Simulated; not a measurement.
# V_N in AlN (P6_3mc), charge +1, part 2 of 2

Aim: the structure, spin and electronic states of V_N in AlN (P6_3mc) with charge +1. The model is a cell of 96 host atoms with 1 N taken out.

Plane-wave PAW DFT, r2SCAN; relaxation and single points of a defect supercell at fixed charge in a uniform background.

So far: The starting structure; Geometry, r2SCAN.

## (3) Single point on the relaxed structure

Level of this step: plane-wave PAW DFT, r2SCAN; single point of a charged defect supercell on the structure relaxed with r2SCAN; PAW set soft_1.

Defect states can disperse in a cell of this size, so the energy is taken again at a 2×2×2 shifted mesh, on the relaxed structure. This run also reports how far each state near the gap is spread.

The sampling is now a 2×2×2 shifted mesh.

Contents of qp1.point/input.yaml:

```yaml
crystal:
  checkpoint: "../qp1.relax.run"
  host: checkpoint
total_charge: 1
basis:
  ecutwfc: 500
  xc_grid: 2
hamiltonian:
  xc: r2scan
  pseudopotentials: { kind: paw, paw: { folder: soft_1 } }
kpoints:
  mp_grid: { grid: [2, 2, 2], shift: [0.5, 0.5, 0.5] }
scf:
  occupations: { method: fermi_dirac, width: 0.01 }
  max_iter: 60
output:
  forces: true
  eigenvalues: true
  charged_corrections:
    epsilon: [4.49, 4.49, 4.72]
    static_epsilon: [8.15, 8.15, 9.65]
    defect_position: [0.666667, 0.5, 0.440398]
  eigenstates: { localisation: true }
  populations: true
  band_densities: [{ bands: [v1, v1] }, { bands: [c1, c1] }]
  write_density: true
  write_potential: true
  volumetric_format: npy
checkpoint:
  read: "../qp1.relax.run"
  write: "../qp1.point.run"
  compress: false
  write_wavefunctions: false
  write_every: 100000
```

Started as:

```console
dft run input.yaml --threads 8 --pin off --max-ram 15073MiB --backend cpu --events-out ev --progress --plain --runs-dir out
```

Numbers of over 12 decimals in the logs are rounded to 6 here.

Output:

```text
[...]
Warning: the atoms were moved onto the symmetric positions of the space group found under crystal.symmetry.tolerance 1.0e-5 (fractional; [...]
Warning: checkpoint.read: the run can stay near the saved state's solution: 71 site(s) moved relative to the saved geometry (max |Δs| = 8.041e-6 fractional); [...]
crystal.checkpoint: the structure is that of <dir>, a `relax` run, at its step 5: its result, under r2scan at a charge of 1 e; 95 atoms read, 0 with a starting moment; crystal.structure_sha256 for this input is
[...]
Crystal: 95 atoms, lattice volume = 998.542 Å³
Basis set: ecut = 500 eV, 25363 PW (Γ), exchange–correlation on 160×160×150 points (8 copies of the dense FFT grid, shifted against one another)
Bands: 284, of which v1, the nominal top of the filled ones, is band 189 counted from 1 (188 counted from 0)
Symmetry: 2 space group operations
[...]
k-points: 3 of 8 (time reversal used)
[...]
SCF iter   5: F=-44186.704394 eV  HF=-44186.704394 eV  |F-HF|=3.84e-8  |Δ(HF+E_count)|=   1.07e-7  Δρ=2.72e-6  dr2=6.94e-8  dr2_τ=1.17e-8  ethr=2.65e-11  ⟨swp⟩=10.7  Hψ=4689  notcnv=0
SCF 1 converged in 5 iterations: F = -44186.704394 eV  dr2 = 6.94e-8
[...]
SCF converged after 5 iterations
Free energy (F): -44186.704394 eV
[...]
Internal energy: -44186.704394 eV  (E = F + TS)
E sigma→0 (E₀):  -44186.704394 eV
Fermi energy:    9.297362 eV
[...]
--- Forces (eV/Å), atoms counted from 1 ---
  atom   1  Al     0.00088829    -0.00569765    -0.00387255
  atom   2  Al     0.00000000    -0.00516834    -0.00491708
  [... 49 atoms left out ...]
  atom  52  Al     0.00000000    -0.01235214     0.00282695
  [... 5 atoms left out ...]
  atom  58  N     -0.00000000     0.00879427     0.00233584
  [... 11 atoms left out ...]
  atom  70  N     -0.00000000     0.00333121    -0.00083759
  [... 3 atoms left out ...]
  atom  74  Al     0.00000000    -0.00573177    -0.01550330
  [... 2 atoms left out ...]
  atom  77  Al    -0.01044346     0.00579510     0.00410331
  atom  78  Al     0.01044346     0.00579510     0.00410331
  [... 3 atoms left out ...]
  atom  82  N      0.00187079     0.00329757     0.00532991
  atom  83  N     -0.00187079     0.00329757     0.00532991
  [... 10 atoms left out ...]
  atom  94  N      0.00041167     0.00451670    -0.00279452
  atom  95  N     -0.00041167     0.00451670    -0.00279452
  max |Σ_I F_I| component: 2.08e-2 eV/Å
[...]
F Makov-Payne    = n/a  (the rows are of the electrons' constant alone; dft place-levels tells what screens the charge)
[...]
--- Band table (eV) ---
[...]
[... further k-points left out ...]
--- Löwdin populations: 95 sites ---
  site symbol       q [e]
     0     Al      1.8585
     1     Al      1.8578
  [... 49 atoms left out ...]
    51     Al      2.0422
  [... 5 atoms left out ...]
    57      N      6.0565
  [... 11 atoms left out ...]
    69      N      6.0542
  [... 3 atoms left out ...]
    73     Al      2.0144
  [... 2 atoms left out ...]
    76     Al      2.0425
    77     Al      2.0425
  [... 3 atoms left out ...]
    81      N      6.0566
    82      N      6.0566
  [... 10 atoms left out ...]
    93      N      6.0542
    94      N      6.0542
  spilling = 0.008412 (of n_electrons = 378.000000)
--- Band densities, each state counted as filled ---
  window                                       electrons  max residual (eV)  cut levels
  bands: [v1, v1]                               2.000000             1.1e-9           0
  bands: [c1, c1]                               2.000000             3.0e-4           0
```

Run time: 46 s. Hardware: 8 threads of Arm Neoverse V2, shared host; peak memory 5.1 GiB; 6 min of CPU time.

Under r2SCAN at a 2×2×2 shifted mesh the largest force component on this structure is 0.04 eV/Å.

From eigenstates.tsv, first k-point; energies on the run's zero. The participation number counts the atoms that a state is spread over, of 95; bands count from 0.

```csv
spin,band,energy (eV),occupation,participation,largest share on,share
both,183,6.411,2.00,50.7,N44,0.04
both,184,6.445,2.00,47.8,N46,0.05
both,185,6.548,2.00,52.1,N20,0.04
both,186,6.569,2.00,42.4,N44,0.04
both,187,6.621,2.00,51.6,N8,0.03
both,188,7.243,2.00,13.9,Al77,0.13
both,189,11.357,0.00,12.7,Al77,0.14
both,190,11.387,0.00,11.6,Al74,0.19
both,191,11.426,0.00,10.4,Al77,0.19
both,192,12.853,0.00,83.5,N91,0.02
both,193,12.957,0.00,81.6,Al64,0.02
```

Under r2SCAN at the first k-point of a 2×2×2 shifted mesh, the highest filled state is spread over 14 of 95 atoms, and the lowest empty one, 4.11 eV above it, is spread over 13 of 95 atoms.

Valence electrons by atom (Löwdin), nearest atoms first, with the excess over far atoms of the same element, which can also hold differences between inequivalent host sites (the log counts sites from 0):

```
atom  distance from the centre (Å)  electrons  excess
Al78                          1.93      2.043   0.184
Al77                          1.93      2.043   0.184
Al52                          1.94      2.042   0.184
Al74                          1.99      2.014   0.156
 N95                          3.05      6.054  -0.009
 N94                          3.05      6.054  -0.009
 N70                          3.06      6.054  -0.009
 N83                          3.06      6.057  -0.007
```

Smooth density of the highest filled band in the ac plane at fractional y = 0.500, through the centre, with atoms of Al and N within 0.45 Å of it.

Values in Å⁻³, 13 rows by 16 columns, each cell a mean:
```
0.00 0.00 0.00 0.00 0.00 0.00 0.00 0.00 0.00 0.00 0.00 0.00 0.00 0.00 0.00 0.00
0.00 0.00 0.00 0.00 0.00 0.00 0.00 0.00 0.00 0.00 0.00 0.00 0.00 0.00 0.00 0.00
0.00 0.00 0.00 0.00 0.00 0.00 0.00 0.00 0.00 0.00 0.00 0.00 0.00 0.01 0.01 0.00
0.00 0.00 0.00 0.00 0.00 0.00 0.00 0.00 0.00 0.00 0.00 0.00 0.01 0.04 0.02 0.00
0.00 0.00 0.00 0.00 0.00 0.00 0.00 0.00 0.00 0.00 0.00 0.00 0.02 0.05 0.00 0.00
0.00 0.00 0.00 0.00 0.00 0.00 0.00 0.00 0.00 0.02 0.03 0.03 0.01 0.00 0.00 0.00
0.00 0.00 0.00 0.00 0.00 0.00 0.00 0.00 0.02 0.07 0.10 0.10 0.06 0.00 0.00 0.00
0.00 0.00 0.00 0.00 0.00 0.00 0.00 0.00 0.01 0.07 0.11 0.11 0.06 0.01 0.00 0.00
0.00 0.00 0.00 0.00 0.00 0.00 0.00 0.00 0.01 0.03 0.08 0.06 0.02 0.00 0.00 0.00
0.00 0.00 0.00 0.00 0.00 0.00 0.00 0.00 0.00 0.00 0.01 0.01 0.01 0.03 0.00 0.00
0.00 0.00 0.00 0.00 0.00 0.00 0.00 0.00 0.00 0.00 0.00 0.00 0.02 0.05 0.01 0.00
0.00 0.00 0.00 0.00 0.00 0.00 0.00 0.00 0.00 0.00 0.00 0.00 0.00 0.02 0.01 0.00
0.00 0.00 0.00 0.00 0.00 0.00 0.00 0.00 0.00 0.00 0.00 0.00 0.00 0.00 0.00 0.00
```
Columns run along a (10.8 Å), rows up along c (10.0 Å). Atoms in or near the plane, at fractional coordinates: Al at (0.17, 0.25), Al at (0.33, 0.50), N at (0.17, 0.44), N at (0.33, 0.19), Al at (0.17, 0.75), Al at (0.33, 0.00), N at (0.17, 0.94), N at (0.33, 0.69), Al at (0.67, 0.24), Al at (0.84, 0.50), N at (0.83, 0.19), Al at (0.67, 0.75), Al at (0.83, 0.00), N at (0.67, 0.94) and more.

Smooth density of the lowest empty band in the ac plane at fractional y = 0.500, through the centre, with atoms of Al and N within 0.45 Å of it.

Values in Å⁻³, 13 rows by 16 columns, each cell a mean:
```
0.000 0.000 0.001 0.001 0.000 0.000 0.000 0.000 0.000 0.000 0.000 0.000 0.000 0.000 0.000 0.000
0.001 0.000 0.000 0.000 0.000 0.000 0.000 0.000 0.000 0.000 0.000 0.000 0.000 0.001 0.002 0.002
0.002 0.001 0.000 0.000 0.000 0.000 0.000 0.000 0.000 0.000 0.000 0.000 0.000 0.003 0.008 0.006
0.001 0.000 0.000 0.000 0.001 0.002 0.001 0.000 0.000 0.000 0.001 0.001 0.010 0.013 0.008 0.004
0.000 0.000 0.000 0.000 0.000 0.001 0.000 0.001 0.004 0.008 0.015 0.011 0.011 0.035 0.003 0.000
0.000 0.000 0.000 0.000 0.000 0.000 0.001 0.007 0.019 0.035 0.041 0.041 0.024 0.003 0.002 0.001
0.000 0.000 0.001 0.000 0.000 0.000 0.001 0.006 0.023 0.034 0.023 0.031 0.033 0.004 0.001 0.001
0.000 0.000 0.001 0.001 0.000 0.000 0.000 0.003 0.014 0.023 0.018 0.021 0.029 0.013 0.001 0.000
0.000 0.000 0.000 0.000 0.000 0.000 0.001 0.005 0.018 0.048 0.076 0.066 0.028 0.006 0.001 0.000
0.000 0.000 0.000 0.000 0.000 0.001 0.000 0.003 0.008 0.019 0.017 0.016 0.009 0.021 0.003 0.000
0.000 0.000 0.000 0.000 0.001 0.003 0.001 0.000 0.000 0.001 0.002 0.002 0.017 0.028 0.004 0.001
0.001 0.000 0.000 0.000 0.000 0.000 0.000 0.000 0.000 0.000 0.001 0.001 0.001 0.007 0.010 0.004
0.001 0.000 0.000 0.000 0.000 0.000 0.000 0.000 0.000 0.000 0.000 0.000 0.000 0.002 0.004 0.003
```
Columns run along a (10.8 Å), rows up along c (10.0 Å). Atoms in or near the plane, at fractional coordinates: Al at (0.17, 0.25), Al at (0.33, 0.50), N at (0.17, 0.44), N at (0.33, 0.19), Al at (0.17, 0.75), Al at (0.33, 0.00), N at (0.17, 0.94), N at (0.33, 0.69), Al at (0.67, 0.24), Al at (0.84, 0.50), N at (0.83, 0.19), Al at (0.67, 0.75), Al at (0.83, 0.00), N at (0.67, 0.94) and more.

Valence density in the ac plane at fractional y = 0.500, through the centre, with atoms of Al and N within 0.45 Å of it. It is the smooth field of the valence electrons, not physical close to the nuclei.

Values in e/Å³, 13 rows by 16 columns, each cell a mean:
```
0.1 0.7 2.9 2.2 0.4 0.1 0.1 0.1 0.1 0.7 2.9 2.2 0.4 0.1 0.1 0.1
0.1 0.4 1.5 1.0 0.2 0.1 0.1 0.1 0.1 0.3 1.4 1.0 0.2 0.1 0.1 0.1
0.1 0.1 0.2 0.2 0.3 0.4 0.2 0.1 0.1 0.1 0.2 0.2 0.3 0.4 0.2 0.1
0.1 0.1 0.1 0.2 1.3 2.7 1.1 0.1 0.1 0.1 0.1 0.2 1.3 2.7 1.0 0.1
0.1 0.1 0.1 0.2 1.0 2.3 0.9 0.1 0.1 0.1 0.1 0.2 1.0 2.3 0.9 0.1
0.1 0.1 0.2 0.2 0.2 0.3 0.2 0.1 0.1 0.1 0.1 0.1 0.2 0.3 0.2 0.1
0.1 0.5 1.9 1.4 0.3 0.1 0.1 0.1 0.1 0.1 0.2 0.2 0.1 0.1 0.1 0.1
0.1 0.6 2.6 1.9 0.4 0.1 0.1 0.1 0.1 0.1 0.2 0.2 0.1 0.1 0.1 0.1
0.1 0.2 0.5 0.4 0.2 0.1 0.1 0.1 0.0 0.1 0.2 0.2 0.1 0.1 0.1 0.1
0.1 0.1 0.1 0.2 0.7 1.3 0.6 0.1 0.1 0.1 0.1 0.2 0.7 1.4 0.6 0.1
0.1 0.1 0.1 0.2 1.5 3.2 1.3 0.1 0.1 0.1 0.1 0.2 1.5 3.2 1.2 0.1
0.0 0.1 0.1 0.1 0.5 1.0 0.4 0.1 0.0 0.1 0.1 0.1 0.5 1.0 0.4 0.1
0.1 0.2 0.7 0.5 0.2 0.1 0.1 0.1 0.1 0.2 0.7 0.6 0.2 0.1 0.1 0.1
```
Columns run along a (10.8 Å), rows up along c (10.0 Å). Atoms in or near the plane, at fractional coordinates: Al at (0.17, 0.25), Al at (0.33, 0.50), N at (0.17, 0.44), N at (0.33, 0.19), Al at (0.17, 0.75), Al at (0.33, 0.00), N at (0.17, 0.94), N at (0.33, 0.69), Al at (0.67, 0.24), Al at (0.84, 0.50), N at (0.83, 0.19), Al at (0.67, 0.75), Al at (0.83, 0.00), N at (0.67, 0.94) and more.

## (4) Outcome

```json
{
 "charge": "+1",
 "total moment": "none, the run has no spin polarisation",
 "energy gained in the first finished relaxation of this state as set up": "2.68 eV, from the randomly displaced start",
 "largest displacement from the ideal sites": "0.09 Å",
 "atoms nearest to the centre": "Al 1.93, Al 1.93, Al 1.94, Al 1.99, N 3.05, N 3.05, N 3.06, N 3.06, N 3.06, N 3.06, Al 3.09, N 3.09, N 3.10, N 3.10 Å",
 "correction by place-levels, image charge and alignment (r2SCAN)": "0.15 eV",
 "highest filled state at the first k-point": "spread over 14 of 95 atoms",
 "lowest empty state at the first k-point": "4.11 eV above it, spread over 13 of 95 atoms"
}
```

In words: At charge +1 the cell relaxes by 2.68 eV from its start (a figure that depends in part on that start) in its first finished relaxation; after the last one (r2SCAN) atoms stand up to 0.09 Å from the ideal sites; at the first k-point the highest filled state is spread over 14 of 95 atoms and the lowest empty one lies 4.11 eV above it. place-levels (r2SCAN) holds charge +1 at 0 μB, and puts (+2/+1) at 0.37 eV and (+1/0) at 3.59 eV above the valence top, with a gap of 4.87 eV. The energy fell by 2.685 eV from the randomly displaced start; against the sites as typed, Al74 ends farthest off, by 0.09 Å, once the mean shift is taken out. Against a neutral run at the same places, place-levels reads the difference in charge as narrow (1.51 Å where it is widest against the cell, wide from 1.72 Å); the carrier so read can be that of either run. What this leaves open: r2SCAN makes the gap too small and tends to spread out bound carriers.

[Logs are printed without paths, hosts, clocks, repeated set-up lines and the standing remarks that a program may print on its own settings, such as how far it seeks lower states.]

[Hosts, paths, dates, database ids (printed as entryN), source tags and the programs' standing remarks are cut or masked in the printed files.]

[A defect's name tells the site on which it was built; relaxed atoms can leave that site.]

[For some hosts the program warned that the k-mesh of the response run may be too coarse for force constants and the static dielectric constant; such warnings are not shown here.]
